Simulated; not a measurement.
# SiO2 (P3_121): Na_Si, q = 0, part 2 of 2

How does the lattice of SiO2 (P3_121) respond to Na_Si at charge 0, and which states lie at the filling edge? The model is a cell of 72 host atoms with 1 Si taken out and 1 Na put in.

Plane-wave PAW DFT, r2SCAN; relaxation and single points of a defect supercell.

So far: Set-up; Relaxation, r2SCAN.

**3. Single point on the relaxed structure**

Level of this step: plane-wave PAW DFT, r2SCAN; single point of a neutral defect supercell on the structure relaxed with r2SCAN; PAW set soft_1.

Defect states can disperse in a cell of this size, so the energy is taken again at a 2×2×2 shifted mesh, on the relaxed structure. This run also reports how far each state near the gap is spread, and the spin density at the nuclei.

The sampling is now a 2×2×2 shifted mesh.

The input, q0_M3.point/input.yaml:

```yaml
crystal:
  checkpoint: "../q0_M3.relax.run"
  host: checkpoint
basis:
  ecutwfc: 500
  xc_grid: 2
hamiltonian:
  xc: r2scan
  pseudopotentials: { kind: paw, paw: { folder: soft_1 } }
kpoints:
  mp_grid: { grid: [2, 2, 2], shift: [0.5, 0.5, 0.5] }
magnetization:
  spin_polarized: true
  initial_magnetization: 3
  spin_locking: { lock_magnetization: hard }
scf:
  occupations: { method: fermi_dirac, width: 0.01 }
  max_iter: 100
output:
  forces: true
  eigenvalues: true
  charged_corrections:
    epsilon: [2.49, 2.49, 2.52]
    static_epsilon: [4.64, 4.64, 4.86]
    defect_position: [0.265514, 0.265514, 0.5]
  eigenstates: { localisation: true }
  populations: true
  efg: {}
  band_densities: [{ bands: [v1, v1] }, { bands: [c1, c1] }]
  write_density: true
  write_potential: true
  volumetric_format: npy
checkpoint:
  read: "../q0_M3.relax.run"
  write: "../q0_M3.point.run"
  compress: false
  write_wavefunctions: false
  write_every: 100000
```

Started as:

```sh
dft run input.yaml --threads 4 --pin off --max-ram 15073MiB --backend cpu --events-out ev --progress --plain --runs-dir out
```

Numbers of over 12 decimals in the logs are rounded to 6 here.

The log of the run:

```text
[...]
crystal.checkpoint: the structure is that of <dir>, a `relax` run, at its step 12: its result, under r2scan at a charge of 0 e; 72 atoms read, 0 with a starting moment; crystal.structure_sha256 for this input is
[...]
Crystal: 72 atoms, lattice volume = 908.797 Å³
Basis set: ecut = 500 eV, 23025 PW (Γ), exchange–correlation on 144×144×160 points (8 copies of the dense FFT grid, shifted against one another)
Bands: 268, of which v1, the nominal top of the filled ones, is band 195 counted from 1 (194 counted from 0)
Symmetry: 1 space group operations
[...]
k-points: 4 of 8 (time reversal used)
[...]
Stability of the state it starts from, as read at its close in the collinear treatment: not read, because the mixer in use, unlike msr1, does not test its closes by its own steps (another_mixer); its run was given moments
Starting moments: Σ|m| = 3 μB on 72 of 72 sites; this step starts from the density that it was given
[...]
SCF iter   9: F=-43559.411839 eV  HF=-43559.411839 eV  |F-HF|=3.99e-9  |Δ(HF+E_count)|=   6.52e-8  Δρ=2.52e-6 (↑1.49e-6 ↓2.52e-6)  dr2=7.48e-8  dr2_τ=6.50e-10  dr2_m=4.73e-9  M=3.000 μB ∫|m|=3.335 μB  ethr=2.57e-11  ⟨swp⟩=11.0  Hψ=14857  notcnv=0
SCF 1 converged in 9 iterations: F = -43559.411839 eV  dr2 = 7.48e-8
[...]
this state was not tested for a lower state beside it, because the mixer in use, unlike msr1, does not test its closes by its own steps (another_mixer; see scf.mixing.algorithm and scf.lower_state_search)
SCF converged after 9 iterations
Magnetization: 3.0000 μB (196.0000 up, 193.0000 down)
Absolute magnetization: 3.3352 μB (∫|ρ↑−ρ↓|, with the PAW one-centre terms)
[...]
Per-site moments (μB) at R_I (Å): [(-1.3794630192864314e-5, 0.666375), (-0.00179757, 0.658500), (-8.867761373111652e-5, 0.663299), [... 69 left out ...]
Free energy (F): -43559.411839 eV
[...]
Internal energy: -43559.411839 eV  (E = F + TS)
E sigma→0 (E₀):  -43559.411839 eV
Entropy (-TS):   -0.000000 eV (-0.000 meV/atom)
Fermi energy:    3.257342 (↑ 5.623787, ↓ 3.257342) eV
[...]
--- Forces (eV/Å), atoms counted from 1 ---
  atom   1  Si    -0.00098489    -0.00488759    -0.00264485
  atom   2  Si    -0.00735936     0.00396140    -0.01441351
  [... 1 atom left out ...]
  atom   4  O      0.01859813    -0.00905661     0.00440757
  [... 4 atoms left out ...]
  atom   9  O     -0.00246964     0.00448491     0.00647938
  atom  10  Na    -0.00177687     0.00718425     0.00182909
  [... 1 atom left out ...]
  atom  12  Si     0.01201704    -0.00318986     0.01223075
  [... 1 atom left out ...]
  atom  14  O     -0.00034978    -0.00399069    -0.00204130
  [... 1 atom left out ...]
  atom  16  O     -0.00887937     0.00748679    -0.00833825
  [... 13 atoms left out ...]
  atom  30  Si     0.01293060    -0.00037833    -0.00620408
  [... 1 atom left out ...]
  atom  32  O      0.00279790     0.00129568    -0.00155336
  [... 12 atoms left out ...]
  atom  45  O      0.00595830    -0.00064535     0.00208036
  [... 27 atoms left out ...]
  max |Σ_I F_I| component: 2.72e-3 eV/Å
--- PAW observables at the nuclei: V_zz in 10²¹ V/m², potentials from the cell's mean, atoms counted from 1 ---
  [... 2 lines on atoms farther from the defect left out ...]
  atom   2  Si V_zz =    -3.018069   η = 0.1722   by run symmetry: allowed
            electrostatic potential = -1354.706180 V   contact ρ = 12846.002449 e/Å³   contact ρ_s (e/Å³): all electrons -0.213734, valence -0.207063
  [... 2 lines on atoms farther from the defect left out ...]
  atom   4  O  V_zz =   +11.173044   η = 0.7933   by run symmetry: allowed
[...]
atom   9  O  V_zz =   +22.616240   η = 0.4678   by run symmetry: allowed
[...]
atom  10  Na V_zz =    +1.354737   η = 0.8251   by run symmetry: allowed
[...]
atom  12  Si V_zz =    -2.953771   η = 0.2994   by run symmetry: allowed
[...]
atom  14  O  V_zz =   +22.870135   η = 0.4686   by run symmetry: allowed
[...]
atom  16  O  V_zz =   +11.326748   η = 0.8066   by run symmetry: allowed
[...]
atom  30  Si V_zz =    +2.145339   η = 0.8811   by run symmetry: allowed
[...]
atom  32  O  V_zz =    +8.773704   η = 0.1830   by run symmetry: allowed
[...]
atom  45  O  V_zz =    +8.738099   η = 0.1727   by run symmetry: allowed
[...]
--- Band table (eV; the first three rows and the last of 8) ---
[...]
[... further k-points left out ...]
--- Löwdin populations: 72 sites ---
  site symbol       q [e]    m [muB]
     0     Si      2.1981    -0.0005
     1     Si      2.2430    -0.0167
  [... 1 atom left out ...]
     3      O      6.7000     0.4884
  [... 4 atoms left out ...]
     8      O      6.4850     0.8702
     9     Na      8.2068    -0.0090
  [... 1 atom left out ...]
    11     Si      2.2476    -0.0164
  [... 1 atom left out ...]
    13      O      6.4793     0.8772
  [... 1 atom left out ...]
    15      O      6.6986     0.4875
  [... 13 atoms left out ...]
    29     Si      2.2182    -0.0282
  [... 1 atom left out ...]
    31      O      6.7877     0.0111
  [... 12 atoms left out ...]
    44      O      6.7867     0.0116
  [... 27 atoms left out ...]
  spilling = 0.013107 (of n_electrons = 389.000000)
--- Band densities, each state counted as filled ---
  window                                       electrons  max residual (eV)  cut levels
  bands: [v1, v1]                    1.000000 + 1.000000             2.1e-4           0
  bands: [c1, c1]                    1.000000 + 1.000000             1.8e-4           0
```

Wall time 4.9 min (4 threads of Arm Neoverse V2, shared host); peak memory 6.3 GiB; 19 min of CPU time.

Under r2SCAN at a 2×2×2 shifted mesh the largest force component on this structure is 0.02 eV/Å.

States next to the filling edge at the first k-point, on the run's own zero (eigenstates.tsv). The participation number counts the atoms that a state is spread over, of 72; bands count from 0.

```
spin  band  energy (eV)  occupation  participation  largest share on  share
down   187        1.805        1.00           32.3               O69   0.06
down   188        1.831        1.00           34.4               O23   0.07
down   189        1.885        1.00           31.7               O68   0.06
down   190        2.520        1.00            3.3               O16   0.51
down   191        2.575        1.00            3.0                O4   0.54
down   192        3.099        1.00            3.4                O4   0.38
down   193        3.417        0.00            3.7                O9   0.47
down   194        3.455        0.00            3.0               O14   0.52
down   195        3.593        0.00            3.6                O4   0.38
down   196        9.400        0.00           66.7               O61   0.02
down   197       10.039        0.00           52.0               O40   0.04
  up   190        1.803        1.00           33.5               O58   0.05
  up   191        1.832        1.00           31.8               O16   0.08
  up   192        1.870        1.00           32.0               O68   0.05
  up   193        1.933        1.00           11.2                O4   0.18
  up   194        2.257        1.00            4.5               O16   0.38
  up   195        2.306        1.00            4.1                O4   0.40
  up   196        9.371        0.00           67.1               O61   0.02
  up   197       10.005        0.00           51.3               O40   0.04
  up   198       10.149        0.00           54.1               O59   0.04
  up   199       10.263        0.00           63.7               O32   0.03
  up   200       10.728        0.00           54.3               O15   0.03
```

Under r2SCAN at the first k-point of a 2×2×2 shifted mesh, the highest filled state is spin down, spread over 3 of 72 atoms, and the lowest empty one, 0.32 eV above it, is spin down, spread over 4 of 72 atoms.

Valence electrons by atom (Löwdin), nearest atoms first, with the excess over far atoms of the same element, which can also hold differences between inequivalent host sites (the log counts sites from 0):

```
atom  distance from the centre (Å)  electrons  excess
Na10                          0.37      8.207       -
  O4                          1.83      6.700  -0.090
 O16                          1.94      6.699  -0.091
 O14                          2.31      6.479  -0.310
  O9                          2.38      6.485  -0.305
 Si2                          3.05      2.243   0.043
Si12                          3.10      2.248   0.048
 O32                          3.32      6.788  -0.002
```

The largest moments in the atoms' spheres: O14 0.63, O9 0.62, O4 0.35, O16 0.35, O35 0.06, O40 0.06 μB.

Isotropic hyperfine couplings from the contact spin densities (Fermi contact term with core polarisation, no dipolar part), the largest:

```
atom  isotope  distance from the centre (Å)  contact spin density (e/Å³)  A (MHz)
 O14      17O                          2.31                        0.654    -19.6
  O9      17O                          2.38                        0.654    -19.6
Si38     29Si                          3.41                       -0.326     14.3
Si30     29Si                          3.38                       -0.325     14.3
  O4      17O                          1.83                        0.446    -13.3
 O16      17O                          1.94                        0.440    -13.2
Na10     23Na                          0.37                       -0.174    -10.2
 Si2     29Si                          3.05                       -0.214      9.4
Si12     29Si                          3.10                       -0.212      9.3
 O35      17O                          4.26                        0.119     -3.6
```

Spin density in the ac plane at fractional y = 0.266, through the centre, with atoms of Si and Na and O within 0.45 Å of it.

Ten even steps from '0' (-0.01 e/Å³) to '9' (0.18 e/Å³), each cell a mean:
```
0000000000000000000000000000
0000000000000000000000000000
0000000000000000000000000000
0000000000000000000000000000
0000000000000000000000000000
0000000000000000000000000000
0000000000000000000000000000
0000000000000000000000000000
0000000000000000000000000000
0000000000000000000000000000
0000000000000000000000000000
0000000000001221000000000000
0000000000001584100000000011
0000000000000495100100000111
0000010000000011001100000000
0001352100000000000000000000
0001332100000000000000000000
0000111000000000000000000000
0000000000000000000000000000
0000000000000000100000000000
0000000000000000000000000000
0000000000000000000000000000
0000000000000000000000000000
0000000000000000000000000000
```
Columns run along a (9.8 Å), rows up along c (10.8 Å). Atoms in or near the plane, at fractional coordinates: Si at (0.27, 0.00), Si at (0.00, 0.33), Na at (0.31, 0.51), Si at (0.01, 0.83), O at (0.14, 0.89), O at (0.43, 0.94), Si at (0.77, 0.99), Si at (0.53, 0.32), O at (0.94, 0.44), Si at (0.78, 0.50), Si at (0.49, 0.83), O at (0.93, 0.93).

Valence density in the ac plane at fractional y = 0.266, through the centre, with atoms of Si and Na and O within 0.45 Å of it. It is the smooth field of the valence electrons, not physical close to the nuclei.

Values in units of 1e0 e/Å³, 13 rows by 16 columns, each cell a mean:
```
0.3 0.3 1.1 1.0 0.3 0.9 3.3 2.3 0.3 0.2 0.7 0.7 0.3 1.0 4.1 2.7
0.4 0.8 2.7 1.8 0.3 0.3 1.3 1.2 0.3 0.7 1.8 1.1 0.2 0.4 1.7 1.5
0.3 0.3 0.4 0.2 0.0 0.0 0.1 0.3 0.4 0.4 0.3 0.2 0.0 0.0 0.1 0.3
0.6 0.3 0.1 0.0 0.0 0.0 0.1 0.4 1.2 0.5 0.1 0.0 0.0 0.0 0.1 0.3
0.1 0.1 0.0 0.1 0.1 0.0 0.0 0.1 0.3 0.2 0.1 0.1 0.1 0.1 0.0 0.1
0.0 0.0 0.0 0.2 1.6 0.9 0.0 0.0 0.0 0.0 0.1 0.2 0.3 0.2 0.1 0.1
0.3 0.0 0.1 0.4 7.0 4.0 0.2 0.3 0.2 0.1 0.2 0.3 0.2 0.5 2.0 2.1
0.6 0.3 0.5 0.5 0.3 0.1 0.2 0.9 0.8 0.3 0.8 1.1 0.4 0.5 2.8 3.5
0.3 0.4 0.7 0.5 0.1 0.0 0.1 0.4 0.4 0.3 0.7 0.7 0.2 0.1 0.3 0.4
0.8 0.5 0.1 0.1 0.0 0.0 0.0 0.2 0.6 0.6 0.2 0.1 0.0 0.0 0.1 0.3
0.6 0.3 0.1 0.1 0.1 0.1 0.0 0.2 0.9 0.8 0.2 0.1 0.1 0.0 0.0 0.2
0.1 0.0 0.1 0.2 0.3 0.2 0.1 0.0 0.1 0.1 0.1 0.2 0.2 0.1 0.0 0.0
0.0 0.0 0.1 0.2 0.2 0.3 0.4 0.2 0.1 0.0 0.1 0.2 0.2 0.3 0.4 0.2
```
Columns run along a (9.8 Å), rows up along c (10.8 Å). Atoms in or near the plane, at fractional coordinates: Si at (0.27, 0.00), Si at (0.00, 0.33), Na at (0.31, 0.51), Si at (0.01, 0.83), O at (0.14, 0.89), O at (0.43, 0.94), Si at (0.77, 0.99), Si at (0.53, 0.32), O at (0.94, 0.44), Si at (0.78, 0.50), Si at (0.49, 0.83), O at (0.93, 0.93).

Electrostatic potential energy in the ac plane at fractional y = 0.266, through the centre, with atoms of Si and Na and O within 0.45 Å of it. With pseudopotentials it is smooth inside the atoms' cores, unlike the true potential.

Ten even steps from '0' (-33 eV) to '9' (10 eV), each cell a mean:
```
9999741211412699998413213126
7886324336300478875542252003
2254015888743223652377886323
2115568999974010266799999850
1116899999984010379999999850
3358999999987534789999999875
7789999999999866899999999998
9999999999999988999999999999
9999999999999999999999999999
9999999988999999999987788999
9999998424899999998741136899
9999985000689999998512404678
8999997213799889998611203102
6889999878998667888653254000
3368779999998643576468888533
0026779999997401036789999861
0027899999997302027999999861
4468999999998631268999999986
7789999999999875689999999998
9999999999999987799999999999
9999999999999999999999999999
9999987778899999999887789999
9999862114799999998631258999
9999840431689999998403216899
```
Columns run along a (9.8 Å; values clipped at the 3rd and 97th percentile), rows up along c (10.8 Å). Atoms in or near the plane, at fractional coordinates: Si at (0.27, 0.00), Si at (0.00, 0.33), Na at (0.31, 0.51), Si at (0.01, 0.83), O at (0.14, 0.89), O at (0.43, 0.94), Si at (0.77, 0.99), Si at (0.53, 0.32), O at (0.94, 0.44), Si at (0.78, 0.50), Si at (0.49, 0.83), O at (0.93, 0.93).

**4. Summary of results**

```yaml
charge: 0
total_moment: 3.00 μB, locked in the input
energy_gained_in_the_first_finished_relaxation_of_this_state_as_set_up: 10.47 eV, from the randomly displaced start
largest_displacement_from_the_ideal_sites: 0.83 Å
neighbours_of_na10: O 2.10, O 2.11, O 2.12, O 2.13, Si 3.20, O 3.24, Si 3.28 Å
move_of_na10_off_its_site: 0.37 Å
highest_filled_state_at_the_first_k_point: spin down, spread over 3 of 72 atoms
lowest_empty_state_at_the_first_k_point: 0.32 eV above it, spin down, spread over 4 of 72 atoms
largest_moment_in_an_atom_s_sphere: 0.63 μB on O14; 1 other comes within a tenth of that
largest_contact_hyperfine_coupling: -19.6 MHz (17O, O14)
```

**Reading.** At charge 0 the cell relaxes by 10.47 eV from its start (a figure that depends in part on that start) in its first finished relaxation; after the last one (r2SCAN) atoms stand up to 0.83 Å from the ideal sites; at the first k-point the highest filled state is spread over 3 of 72 atoms and the lowest empty one lies 0.32 eV above it. The energy fell by 10.468 eV from the randomly displaced start; against the sites as typed, O9 ends farthest off, by 0.83 Å, once the mean shift is taken out. Atoms in the farther half of the cell moved by 0.10 Å (median): the host may distort by itself, the coarse k-points may move its atoms, or the cell is too small for the defect's strain, so these moves and energies may not be those of an isolated defect. What this leaves open: r2SCAN makes the gap too small and tends to spread out bound carriers.

[Logs are printed without paths, hosts, clocks, repeated set-up lines and the standing remarks that a program may print on its own settings, such as how far it seeks lower states.]

[Hosts, paths, dates, database ids (printed as entryN), source tags and the programs' standing remarks are cut or masked in the printed files.]

[A defect's name tells the site on which it was built; relaxed atoms can leave that site.]

[For some hosts the program warned that the k-mesh of the response run may be too coarse for force constants and the static dielectric constant; such warnings are not shown here.]
